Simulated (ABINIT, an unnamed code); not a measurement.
# AlN (P6_3mc): response to strain, field and displacements, part 2 of 3

Aim: elastic and dielectric response of AlN (P6_3mc).

ABINIT 10.8.3; DFT LDA, scalar-relativistic, plane waves, PseudoDojo norm-conserving pseudopotentials.

So far. Step 3 (Relaxation): The volume changes by -0.0 % in this run and stands +0.0 % from the first cell. The relaxed cell has a = 3.071, c = 4.912 Å (conventional setting).

The database entry behind the starting cell differs from later determinations by our own check (inner coordinate u about 0.002 short), so it need not match the best structure at ambient conditions.

### 6. Linear response at Γ

The derivative of the wavefunctions by k comes first, since the response to a field is built on it; then the field and the displacements that symmetry doesn't supply are solved at q = 0. Strain perturbations add the elastic and piezoelectric tensors.

It reads the wavefunctions written in step 4.

Input file dfpt_gamma.abi:

```
ndtset 2

# common to the responses
getwfk_filepath "gso_WFK"
kptopt 2
nqpt 1
qpt 0.0 0.0 0.0
asr 0
chneut 0

# d/dk
rfelfd1 2
rfdir1 1 1 1
iscf1 -3
tolwfr1 1.0d-20

# displacements, field, strain
rfphon2 1
rfatpol2 1 4
rfdir2 1 1 1
rfelfd2 3
getddk2 1
rfstrs2 3
tolvrs2 1.0d-10
prtwf2 0

# basis, mesh and filling
ecut 51.0
ecutsm 3.0
ngkpt 9 9 4
nshiftk 1
shiftk 0.0 0.0 0.5
istwfk *1
occopt 1
nband 8
nstep 100
diemac 9.0
prtebands 0
prtgsr 0
useylm 1

# cell and atoms
acell 3*1.0 Angstrom
rprim 
    3.071371761 0.0 0.0
    -1.535685881 2.65988597 0.0
    0.0 0.0 4.912258838
ntypat 2
znucl 13 7
natom 4
typat 1 1 2 2
xred 
    1/3 2/3 -0.0010948786
    2/3 1/3 0.4989051214
    1/3 2/3 0.3810948786
    2/3 1/3 0.8810948786
pp_dirpath "./pseudo"
pseudos "Al.upf, N.upf"
```

Started as:

```console
$ OMP_NUM_THREADS=1 mpirun -n 4 abinit dfpt_gamma.abi > dfpt_gamma.log
```

Numbers of over 12 decimals in the logs are rounded to 6 here.

dfpt_gamma.abo, the main output file:

```text
[banners, grids, parts of the stress and lines that vanish by symmetry left out]
- input  file    -> dfpt_gamma.abi
- output file    -> dfpt_gamma.abo
- root for input  files -> dfpt_gammai
[...]
DATASET    1 : space group P6_3 m c (#186); Bravais hP (primitive hexag.)
[...]
nfft =       96000          nkpt =         162
[...]
DATASET    2 : space group P6_3 m c (#186); Bravais hP (primitive hexag.)
[...]
nfft =       96000          nkpt =         162
[...]
== DATASET  1 ==================================================================
[...]
cutoff_energies: {ecut:  51.0, pawecutdg:  -1.0, }
[...]
-  7.00000   5.00000  180309                  znucl, zion, pspdat
[...]
Perturbation : derivative vs k along direction   1
[...]
-ETOT  1  -25.161466076769     -2.516E+01 4.641E+00 0.000E+00
 ETOT  2  -25.274552763652     -1.131E-01 2.935E-01 0.000E+00
 ETOT  3  -25.276038247006     -1.485E-03 6.592E-04 0.000E+00
 ETOT  4  -25.276066211884     -2.796E-05 3.774E-05 0.000E+00
 ETOT  5  -25.276066853601     -6.417E-07 4.155E-07 0.000E+00
[...]
At SCF step   15   max residual=  9.98E-21 < tolwfr=  1.00E-20 =>converged.
[...]
Perturbation : derivative vs k along direction   2
[...]
-ETOT  1  -25.160675364668     -2.516E+01 4.641E+00 0.000E+00
[...]
At SCF step   15   max residual=  9.97E-21 < tolwfr=  1.00E-20 =>converged.
[...]
Perturbation : derivative vs k along direction   3
[...]
-ETOT  1  -7.372839     -7.373E+00 6.340E-01 0.000E+00
[...]
At SCF step   15   max residual=  9.98E-21 < tolwfr=  1.00E-20 =>converged.
[...]
1        1       1.5590044176    0.0000000000
     1        2      -0.5400549721    0.0000000000
     1        3       0.0000000000    0.0000000000
     2        1      -0.5400549721    0.0000000000
     2        2       0.9354026505   -0.0000000000
     2        3       0.0000000000    0.0000000000
     3        1       0.0000000000    0.0000000000
     3        2       0.0000000000    0.0000000000
     3        3       0.9549334964   -0.0000000000
[...]
== DATASET  2 ==================================================================
[...]
cutoff_energies: {ecut:  51.0, pawecutdg:  -1.0, }
[...]
Perturbation : displacement of atom   1   along direction   1
[...]
-ETOT  1   6.070678     -1.942E+01 1.278E-01 6.317E+02
[...]
At SCF step   10       vres2   =  3.43E-11 < tolvrs=  1.00E-10 =>converged.
[...]
Perturbation : displacement of atom   1   along direction   3
[...]
-ETOT  1   21.438766790925     -6.955E+01 7.061E-01 9.903E+03
[...]
At SCF step   13       vres2   =  1.96E-12 < tolvrs=  1.00E-10 =>converged.
[...]
Perturbation : displacement of atom   3   along direction   1
[...]
-ETOT  1   9.141257     -1.230E+03 1.522E+00 8.196E+03
[...]
At SCF step   11       vres2   =  4.36E-11 < tolvrs=  1.00E-10 =>converged.
[...]
Perturbation : displacement of atom   3   along direction   3
[...]
-ETOT  1   32.718297801726     -3.217E+03 3.083E+00 1.270E+05
[...]
At SCF step   12       vres2   =  1.51E-11 < tolvrs=  1.00E-10 =>converged.
[...]
Perturbation : homogeneous electric field along direction   1
[...]
-ETOT  1  -109.21853654438     -1.092E+02 8.923E+00 1.283E+04
[...]
Perturbation : homogeneous electric field along direction   3
[...]
-ETOT  1  -34.250754418394     -3.425E+01 2.451E+00 3.198E+03
[...]
-ETOT  1   10.985436091033     -2.022E+01 8.551E+01 2.004E+04
[...]
-ETOT  1   10.986154956665     -2.022E+01 1.131E+02 2.004E+04
[...]
-ETOT  1   10.839658277793     -2.217E+01 9.192E+01 1.950E+04
[...]
-ETOT  1   1.654951     -1.390E+01 2.170E+00 1.856E+03
[...]
-ETOT  1   1.653957     -1.390E+01 3.159E+00 1.857E+03
[...]
At SCF step    9       vres2   =  1.09E-11 < tolvrs=  1.00E-10 =>converged.
[...]
-ETOT  1   2.450010     -1.496E+01 1.583E+01 3.980E+03
[...]
ETOT  8   1.765161     -8.756E-10 3.768E-12 2.148E-09
 ETOT  9   1.765161     -1.425E-12 2.738E-13 2.503E-11
 At SCF step    9       vres2   =  2.50E-11 < tolvrs=  1.00E-10 =>converged.
[...]
Dielectric tensor, in cartesian coordinates,
[...]
1    6   1    6         4.3297902961        -0.0000000000
   1    6   2    6        -0.0000000006        -0.0000000000
   1    6   3    6        -0.0000000000        -0.0000000000
   2    6   1    6        -0.0000000006        -0.0000000000
   2    6   2    6         4.3297902974        -0.0000000000
   2    6   3    6        -0.0000000000        -0.0000000000
   3    6   1    6        -0.0000000000        -0.0000000000
   3    6   2    6        -0.0000000000        -0.0000000000
   3    6   3    6         4.5487657222        -0.0000000000
  Effective charges, in cartesian coordinates,
[...]
1    1   1    6         2.5064749195         0.0000000000
   2    1   1    6        -0.0000000000         0.0000000000
   3    1   1    6         0.0000000000         0.0000000000
   1    2   1    6         2.5064749195         0.0000000000
   2    2   1    6         0.0000000000         0.0000000000
[...]
Effective charges, in cartesian coordinates,
[...]
Rigid-atom elastic tensor , in cartesian coordinates,
[...]
2    4   2    7        -0.2276129754         0.0000000000
   2    4   3    7         0.0000000002         0.0000000000
   2    4   1    8         0.1156439294         0.0000000000
   2    4   2    8        -0.0000000090         0.0000000000
   2    4   3    8         0.0000000016         0.0000000000
   3    4   1    7         0.1211692849         0.0000000000
[...]
Rigid-atom proper piezoelectric tensor, in cartesian coordinates,
[...]
3    6   2    8         0.0000000000         0.0000000000
   3    6   3    8         0.0000000000         0.0000000000
  Phonon wavevector (reduced coordinates) :  0.00000  0.00000  0.00000
 Phonon energies in Hartree :
[...]
Phonon frequencies in cm-1    :
-  3.549077E-01  3.549085E-01  3.839083E-01  2.414688E+02  2.414688E+02
-  5.604456E+02  6.347880E+02  6.850754E+02  6.850754E+02  6.947595E+02
-  6.947595E+02  7.448997E+02
  Phonon at Gamma, with non-analyticity in the
[...]
Phonon energies in Hartree :
[...]
Phonon frequencies in cm-1    :
-  3.549077E-01  3.578363E-01  3.839083E-01  2.414688E+02  2.414688E+02
-  5.604456E+02  6.347880E+02  6.850754E+02  6.850754E+02  6.947595E+02
-  7.448997E+02  9.320467E+02
  Phonon at Gamma, with non-analyticity in the
[...]
Phonon energies in Hartree :
[...]
Phonon frequencies in cm-1    :
-  3.549085E-01  3.578356E-01  3.839083E-01  2.414688E+02  2.414688E+02
-  5.604456E+02  6.347880E+02  6.850754E+02  6.850754E+02  6.947595E+02
-  7.448997E+02  9.320467E+02
  Phonon at Gamma, with non-analyticity in the
[...]
Phonon energies in Hartree :
[...]
Phonon frequencies in cm-1    :
-  3.549077E-01  3.549085E-01  3.887760E-01  2.414688E+02  2.414688E+02
-  5.604456E+02  6.850754E+02  6.850754E+02  6.947595E+02  6.947595E+02
-  7.448997E+02  9.055871E+02
[...]
fcart2     0.0000000000E+00  0.0000000000E+00  0.0000000000E+00
           strten2     0.0000000000E+00  0.0000000000E+00  0.0000000000E+00
================================================================================
```

Read from the output:

* miss of the charge sum rule: 0.001531 e
* largest acoustic frequency at the zone centre before the sum rule: 0.38 cm⁻¹
* highest optical zone-centre mode (no LO-TO term): 744.9 cm⁻¹
* lowest optical zone-centre mode: 241.5 cm⁻¹
* mean high-frequency dielectric constant: 4.403
* largest Born charge in size (third of the trace): 2.562 e

Born charge (rows field, columns displacement), before the sum rule (e), principal values of the symmetric part by kind of site:

```csv
atom,atoms with these values,low,middle,high,mean
Al1,2,2.51,2.51,2.67,2.56
N3,2,-2.67,-2.51,-2.51,-2.56
```

In full for Al1:

```
2.51 0.00 0.00
0.00 2.51 0.00
0.00 0.00 2.67
```

High-frequency dielectric tensor:

```
4.33 0.00 0.00
0.00 4.33 0.00
0.00 0.00 4.55
```

The acoustic modes at Γ come out as far as 0.4 cm⁻¹ from zero, where they should vanish, a small numerical error; the Born charges miss their sum rule by 0.0015 e, which is good.

### 7. Zone-centre analysis

anaddb reads the merged derivatives, imposes the acoustic sum rule and charge neutrality, and adds the LO-TO term along chosen directions. Relaxed-ion constants follow from the clamped ones, the internal strain and the force constants.

Input file anaddb.abi:

```
ddb_filepath "gamma_DDB"
output_file "anaddb.abo"
outdata_prefix "anaddb"
asr 1
chneut 1
enunit 2
eivec 1
nph1l 1
qph1l 0.0 0.0 0.0 1.0
dieflag 3
nph2l 3
qph2l 
    1.0 0.0 0.0 0.0
    0.0 0.0 1.0 0.0
    1.0 1.0 1.0 0.0
elaflag 3
instrflag 1
piezoflag 3
```

Input file mrgddb.in:

```
gamma_DDB
merged
2
dfpt_gammao_DS2_DDB
gso_DDB
```

Started as:

```console
$ mrgddb < mrgddb.in > mrgddb.log
$ OMP_NUM_THREADS=1 anaddb anaddb.abi > anaddb.log
```

anaddb.abo, the main output file:

```text
[banners, grids, parts of the stress and lines that vanish by symmetry left out]
-outvars_anaddb: echo values of input variables ----------------------

 Flags :
[...]
Dielectric Tensor and Effective Charges
[...]
Effective charge tensors after
[...]
Phonon wavevector (reduced coordinates) :  0.00000  0.00000  0.00000
 Phonon energies in Hartree :
[...]
Phonon energies in meV     :
-  0.000000E+00  0.000000E+00  0.000000E+00  2.993829E+01  2.993829E+01
-  6.948640E+01  7.870365E+01  8.493851E+01  8.493851E+01  8.613917E+01
-  8.613917E+01  9.235575E+01
 Phonon frequencies in cm-1    :
-  0.000000E+00  0.000000E+00  0.000000E+00  2.414686E+02  2.414686E+02
-  5.604456E+02  6.347878E+02  6.850753E+02  6.850753E+02  6.947593E+02
-  6.947593E+02  7.448994E+02
 Phonon frequencies in Thz     :
-  0.000000E+00  0.000000E+00  0.000000E+00  7.239046E+00  7.239046E+00
-  1.680174E+01  1.903046E+01  2.053804E+01  2.053804E+01  2.082836E+01
-  2.082836E+01  2.233152E+01
 Phonon energies in Kelvin  :
-  0.000000E+00  0.000000E+00  0.000000E+00  3.474194E+02  3.474194E+02
-  8.063562E+02  9.133180E+02  9.856704E+02  9.856704E+02  9.996036E+02
-  9.996036E+02  1.071744E+03
[...]
-  1  0.00000000E+00  0.00000000E+00  2.58687300E-03
-     0.00000000E+00  0.00000000E+00  0.00000000E+00
-  2  0.00000000E+00  0.00000000E+00  2.58687300E-03
-     0.00000000E+00  0.00000000E+00  0.00000000E+00
-  3  0.00000000E+00  0.00000000E+00  2.58687302E-03
-     0.00000000E+00  0.00000000E+00  0.00000000E+00
-  4  0.00000000E+00  0.00000000E+00  2.58687302E-03
-     0.00000000E+00  0.00000000E+00  0.00000000E+00
[...]
-  1  4.56210906E-07  2.58687296E-03  0.00000000E+00
-     0.00000000E+00  0.00000000E+00  0.00000000E+00
-  2  4.56210906E-07  2.58687296E-03  0.00000000E+00
-     0.00000000E+00  0.00000000E+00  0.00000000E+00
-  3  4.56210910E-07  2.58687298E-03  0.00000000E+00
-     0.00000000E+00  0.00000000E+00  0.00000000E+00
-  4  4.56210910E-07  2.58687298E-03  0.00000000E+00
-     0.00000000E+00  0.00000000E+00  0.00000000E+00
[...]
-  1  2.58687296E-03 -4.56210746E-07  0.00000000E+00
-     0.00000000E+00  0.00000000E+00  0.00000000E+00
-  2  2.58687296E-03 -4.56210746E-07  0.00000000E+00
-     0.00000000E+00  0.00000000E+00  0.00000000E+00
-  3  2.58687298E-03 -4.56210750E-07  0.00000000E+00
-     0.00000000E+00  0.00000000E+00  0.00000000E+00
-  4  2.58687298E-03 -4.56210750E-07  0.00000000E+00
-     0.00000000E+00  0.00000000E+00  0.00000000E+00
[...]
-  1  1.00011074E-03 -2.48728000E-03  0.00000000E+00
-     0.00000000E+00  0.00000000E+00  0.00000000E+00
-  2 -1.00011074E-03  2.48728000E-03  0.00000000E+00
-     0.00000000E+00  0.00000000E+00  0.00000000E+00
[...]
-     1         -0.000000     0.000000    -0.000000     0.000000
-     2         -0.000000    -0.000000    -0.000000     0.000000
-     3         -0.000000     0.000000     0.000000     0.000000
-     4         -0.000000    -0.000000    -0.000000     0.000000
-     5          0.000000     0.000000    -0.000000     0.000000
[...]
-     8          0.000000     0.000000     0.000000     0.000000
[...]
-   1     Real    0.0000E+00  0.0000E+00  0.0000E+00  0.0000E+00  0.0000E+00  0.0000E+00  0.0000E+00
[...]
-   2     Real    0.0000E+00  0.0000E+00  0.0000E+00  0.0000E+00  0.0000E+00  0.0000E+00  0.0000E+00
[...]
-   3     Real    0.0000E+00  0.0000E+00  0.0000E+00  0.0000E+00  0.0000E+00  0.0000E+00  0.0000E+00
[...]
-   4     Real    0.0000E+00  0.0000E+00  0.0000E+00  0.0000E+00  0.0000E+00  0.0000E+00  0.0000E+00
[...]
-   5     Real    0.0000E+00  0.0000E+00  0.0000E+00  0.0000E+00  0.0000E+00  0.0000E+00  0.0000E+00
[...]
-   8     Real    0.0000E+00  0.0000E+00  0.0000E+00  0.0000E+00  0.0000E+00  0.0000E+00  0.0000E+00
[...]
-   9     Real    0.0000E+00  0.0000E+00  0.0000E+00  0.0000E+00  0.0000E+00  0.0000E+00  0.0000E+00
[...]
-  10     Real    1.0673E-04  6.4099E-04  0.0000E+00 -2.6156E-04  0.0000E+00  0.0000E+00  7.4773E-04
[...]
-  11     Real    6.4099E-04  1.0673E-04  0.0000E+00  2.6156E-04  0.0000E+00  0.0000E+00  7.4773E-04
[...]
Phonon at Gamma, with non-analyticity in the
[...]
Phonon energies in Hartree :
[...]
Phonon energies in meV     :
[...]
-  9.235575E+01  1.155574E+02
 Phonon frequencies in cm-1    :
[...]
-  7.448994E+02  9.320329E+02
 Phonon frequencies in Thz     :
[...]
-  2.233152E+01  2.794164E+01
 Phonon energies in Kelvin  :
[...]
-  1.071744E+03  1.340987E+03
[...]
Phonon at Gamma, with non-analyticity in the
[...]
Phonon energies in Hartree :
[...]
Phonon energies in meV     :
[...]
-  9.235575E+01  1.122759E+02
 Phonon frequencies in cm-1    :
[...]
-  7.448994E+02  9.055660E+02
 Phonon frequencies in Thz     :
[...]
-  2.233152E+01  2.714819E+01
 Phonon energies in Kelvin  :
[...]
-  1.071744E+03  1.302907E+03
[...]
-  4  2.98059735E-07 -2.58687298E-03  3.87798892E-07
-     0.00000000E+00  0.00000000E+00  0.00000000E+00
[...]
-  1  2.58687298E-03  2.98053788E-07  0.00000000E+00
-     0.00000000E+00  0.00000000E+00  0.00000000E+00
-  2  2.58687298E-03  2.98053788E-07  0.00000000E+00
-     0.00000000E+00  0.00000000E+00  0.00000000E+00
-  3  2.58687300E-03  2.98053790E-07  0.00000000E+00
-     0.00000000E+00  0.00000000E+00  0.00000000E+00
-  4  2.58687300E-03  2.98053790E-07  0.00000000E+00
-     0.00000000E+00  0.00000000E+00  0.00000000E+00
[...]
-  1  1.00010861E-03 -2.48728086E-03  0.00000000E+00
-     0.00000000E+00  0.00000000E+00  0.00000000E+00
[...]
Phonon at Gamma, with non-analyticity in the
[...]
Phonon energies in Hartree :
[...]
Phonon energies in meV     :
-  0.000000E+00  0.000000E+00  0.000000E+00  2.993829E+01  2.993829E+01
-  6.948640E+01  8.114556E+01  8.493851E+01  8.493851E+01  8.613917E+01
-  9.235575E+01  1.145766E+02
 Phonon frequencies in cm-1    :
-  0.000000E+00  0.000000E+00  0.000000E+00  2.414686E+02  2.414686E+02
-  5.604456E+02  6.544830E+02  6.850753E+02  6.850753E+02  6.947593E+02
-  7.448994E+02  9.241229E+02
 Phonon frequencies in Thz     :
-  0.000000E+00  0.000000E+00  0.000000E+00  7.239046E+00  7.239046E+00
-  1.680174E+01  1.962091E+01  2.053804E+01  2.053804E+01  2.082836E+01
-  2.233152E+01  2.770451E+01
 Phonon energies in Kelvin  :
-  0.000000E+00  0.000000E+00  0.000000E+00  3.474194E+02  3.474194E+02
-  8.063562E+02  9.416551E+02  9.856704E+02  9.856704E+02  9.996036E+02
-  1.071744E+03  1.329607E+03
[...]
-  3  3.44501361E-03  1.40569003E-03  0.00000000E+00
-     0.00000000E+00  0.00000000E+00  0.00000000E+00
-  4 -3.44501361E-03 -1.40569003E-03  0.00000000E+00
-     0.00000000E+00  0.00000000E+00  0.00000000E+00
[...]
Direction                     Dielectric constant
[...]
Elastic Tensor (clamped ion) (unit:10^2GP):
[...]
Elastic Tensor (relaxed ion) (unit:10^2GP):
[...]
Calculation of the tensor related to piezoelectric effetc
[...]
Proper piezoelectric constants (clamped ion) (unit:c/m^2)
[...]
Proper piezoelectric constants (relaxed ion) (unit:c/m^2)
[...]
-0.40694429      0.00000000      0.00000005
     -0.00000000     -0.00000000     -0.00000004
-
```

Numbers from this step:

```
mean static dielectric constant      : 8.280
highest mode moved by the LO-TO term : 932.0 cm⁻¹
```

No LO-TO term; unit eigenvectors of the mass-weighted matrix, from anaddb's displacements. Modes at Γ, with each element's share of the kinetic energy:

```csv
mode,frequency (cm⁻¹),Al %,N %
1,0.0,66,34
2,0.0,66,34
3,0.0,66,34
4,241.5,71,29
5,241.5,71,29
6,560.4,100,0
7,634.8,34,66
8,685.1,29,71
9,685.1,29,71
10,694.8,34,66
11,694.8,34,66
12,744.9,0,100
```

Displacements in mode 5 (241.5 cm⁻¹), the largest set to 1:
```
Al1  1.00  0.40  0.00
Al2 -1.00 -0.40  0.00
N3  -0.89 -0.36  0.00
N4   0.89  0.36  0.00
```

Displacements in mode 6 (560.4 cm⁻¹), the largest set to 1:
```
Al1  0.00  0.00  1.00
Al2  0.00  0.00 -1.00
N3   0.00  0.00  0.02
N4   0.00  0.00 -0.02
```

Static dielectric tensor (ions relaxed, fixed cell):

```
7.79 0.00 0.00
0.00 7.79 0.00
0.00 0.00 9.26
```

C, clamped ions (GPa):

```
495.1 111.6  69.0   0.0   0.0   0.0
111.6 495.1  69.0   0.0   0.0   0.0
 69.0  69.0 491.9   0.0   0.0   0.0
  0.0   0.0   0.0 135.9   0.0   0.0
  0.0   0.0   0.0   0.0 135.9   0.0
  0.0   0.0   0.0   0.0   0.0 191.8
```

C, relaxed ions (GPa):

```
409.7 151.6 119.1   0.0   0.0   0.0
151.6 409.7 119.1   0.0   0.0   0.0
119.1 119.1 381.2   0.0   0.0   0.0
  0.0   0.0   0.0 118.7   0.0   0.0
  0.0   0.0   0.0   0.0 118.7   0.0
  0.0   0.0   0.0   0.0   0.0 129.0
```

Piezoelectric e, clamped ions (C/m²). Tensor:

```csv
field along,xx,yy,zz,yz,xz,xy
x,0,0,0,0,0.3203,0
y,0,0,0,0.3203,0,0
z,0.2379,0.2379,-0.3471,0,0,0
```

Piezoelectric e, relaxed ions (C/m²). Tensor:

```csv
field along,xx,yy,zz,yz,xz,xy
x,0,0,0,0,-0.4069,0
y,0,0,0,-0.4069,0,0
z,-0.7346,-0.7346,1.801,0,0,0
```

Under pressure the printed tensor differs from the slope of stress against strain: the pressure of 2.4 GPa has been added to the upper 3×3 block of the two tables of C.

The rule moves no optical mode by more than 0.1 cm⁻¹.

(Part 2 of 3 ends here.)

[Host names and launcher messages were left out of these logs when they were recorded.]

[Logs are printed without paths, hosts, clocks, repeated set-up lines and the standing remarks that a program may print on its own settings, such as how far it seeks lower states.]

[Hosts, paths, dates, database ids (printed as entryN), source tags and the programs' standing remarks are cut or masked in the printed files.]
